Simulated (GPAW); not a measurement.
CdS (Greenockite), treated twice.

The database entry behind the starting cell differs from later determinations by our own check (about 0.35 % long), so it need not match the best structure at ambient conditions.

Symmetry: P6_3mc, No. 186, hexagonal system. Conventional cell: a = 4.150 Å, b = 4.150 Å, c = 6.737 Å, α = 90.00°, β = 90.00°, γ = 120.00°. Nearest to Cd lie 4 S at 2.53 to 2.54 Å. Nearest to S lie 4 Cd at 2.53 to 2.54 Å. Farther neighbours and most contacts between anions are not listed.

```xyz
4
Lattice="4.1500 0.0000 0.0000 -2.0750 3.5940 0.0000 0.0000 0.0000 6.7370" Properties=species:S:1:pos:R:3 pbc="T T T"
Cd    0.0000    2.3960    0.0000
Cd    2.0750    1.1980    3.3685
S     0.0000    2.3960    2.5264
S     2.0750    1.1980    5.8949
```

The cell and positions come from the Crystallography Open Database and are kept as given unless a step says otherwise.

The first (GPAW, G0W0 on PBE, PAW, 3×3×4 mesh, 299 bands, screening to 120 eV, Godby-Needs plasmon pole) moved the gap on the mesh from 1.18 eV to 2.08 eV.

**Question.** What gap does the second give (GPAW, G0W0 on PBE, PAW, 3×3×4 mesh, 299 bands, screening to 120 eV, full frequency, Hilbert transform)?

2.05 eV, that is −0.03 eV from the first. These two treatments agree here; that need not hold for other pole counts or grids.

These stock PAW sets were not made for GW.

In the G0W0 run levels were corrected at 1 k point alone, so a gap called «on the mesh» is the least over those, and an edge elsewhere would be missed.

Wall times in the study that this comes from, which may hold more runs than are used here (GPAW, PBE, CdS, 4 atoms, cutoff 450 eV), all on 8 MPI ranks of Intel Xeon 6975P-C (Granite Rapids), shared host:

| run | k-mesh | bands | screening cutoff | frequencies | wall time |
| --- | --- | --- | --- | --- | --- |
| SCF | 6×6×4 | – | – | – | 7.3 s |
| states at fixed density | 3×3×4 | 655 | – | – | 19 s |
| G0W0 | 3×3×4 | 299 | 120 eV | plasmon pole | 77 s |
| G0W0 | 3×3×4 | 299 | 120 eV | full frequency | 4.2 min |

Each time is that of one step. Some steps read the files of earlier runs, which need not all be listed here.

[Paths, hosts, dates, memory and timing lines, banners, echoed tables and standing remarks are left out of the program output.]

[Logs are printed without paths, hosts, clocks, repeated set-up lines and the standing remarks that a program may print on its own settings, such as how far it seeks lower states.]

[Runs of the session that timed out or met a known fault of the program may be left out.]

[Hosts, paths, dates, database ids (printed as entryN), source tags and the programs' standing remarks are cut or masked in the printed files.]
